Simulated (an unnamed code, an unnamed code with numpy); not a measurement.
Computed results, one entry a study.

```
Carriers in BeSe
1.0
     0.00000    2.54100    2.54100
     2.54100    0.00000    2.54100
     2.54100    2.54100    0.00000
Be Se
1 1
Direct
  0.00000 0.00000 0.00000
  0.75000 0.75000 0.75000
# method: DFT LDA, scalar-relativistic, plane waves, norm-conserving pseudopotentials
# program: the unnamed code and the unnamed code with numpy post-processing
# settings of one run: cutoff 1197.3 eV, 10×10×10 k-mesh, fixed occupations, PAW set nc
# cost: 5 runs, 74 s in all on 4 threads of Intel Xeon at 2.50GHz (Skylake/Cascade Lake), shared host (the runs of this entry)
# notes: The database entry behind the starting cell differs from later determinations by our own check (about 1.3 % short). The valence top is 3-fold degenerate, so holes have several branches whose masses depend on direction. Spin–orbit coupling, left out here, would split a branch off, which lowers the hole density of states and the p-type Seebeck coefficient. Semilocal functionals usually give gaps that are too small, and light masses that are too light along with them. Spin–orbit coupling is left out, which can shift and split bands of the heavier elements.
# gap: 2.406 eV, indirect
# valence-band maximum: Γ
# conduction-band minimum: X
# electron masses (mₑ): 0.257, 0.257, 0.833
# electron valleys: 3
# hole masses along [100], from the top branch down (mₑ): 0.447, 0.447, 0.238
# hole masses along [111], from the top branch down (mₑ): 1.07, 1.07, 0.147
# Seebeck coefficient at 300 K, n-type 1e19 cm⁻³ (x, y, z): -270, -270, -270 µV/K
# Seebeck coefficient at 300 K, p-type 1e19 cm⁻³ (x, y, z): 378, 378, 378 µV/K
```

[Launcher and loader lines and one remark on files are left out of these logs.]

[Logs are printed without paths, hosts, clocks, repeated set-up lines and the standing remarks that a program may print on its own settings, such as how far it seeks lower states.]

[Hosts, paths, dates, database ids (printed as entryN), source tags and the programs' standing remarks are cut or masked in the printed files.]
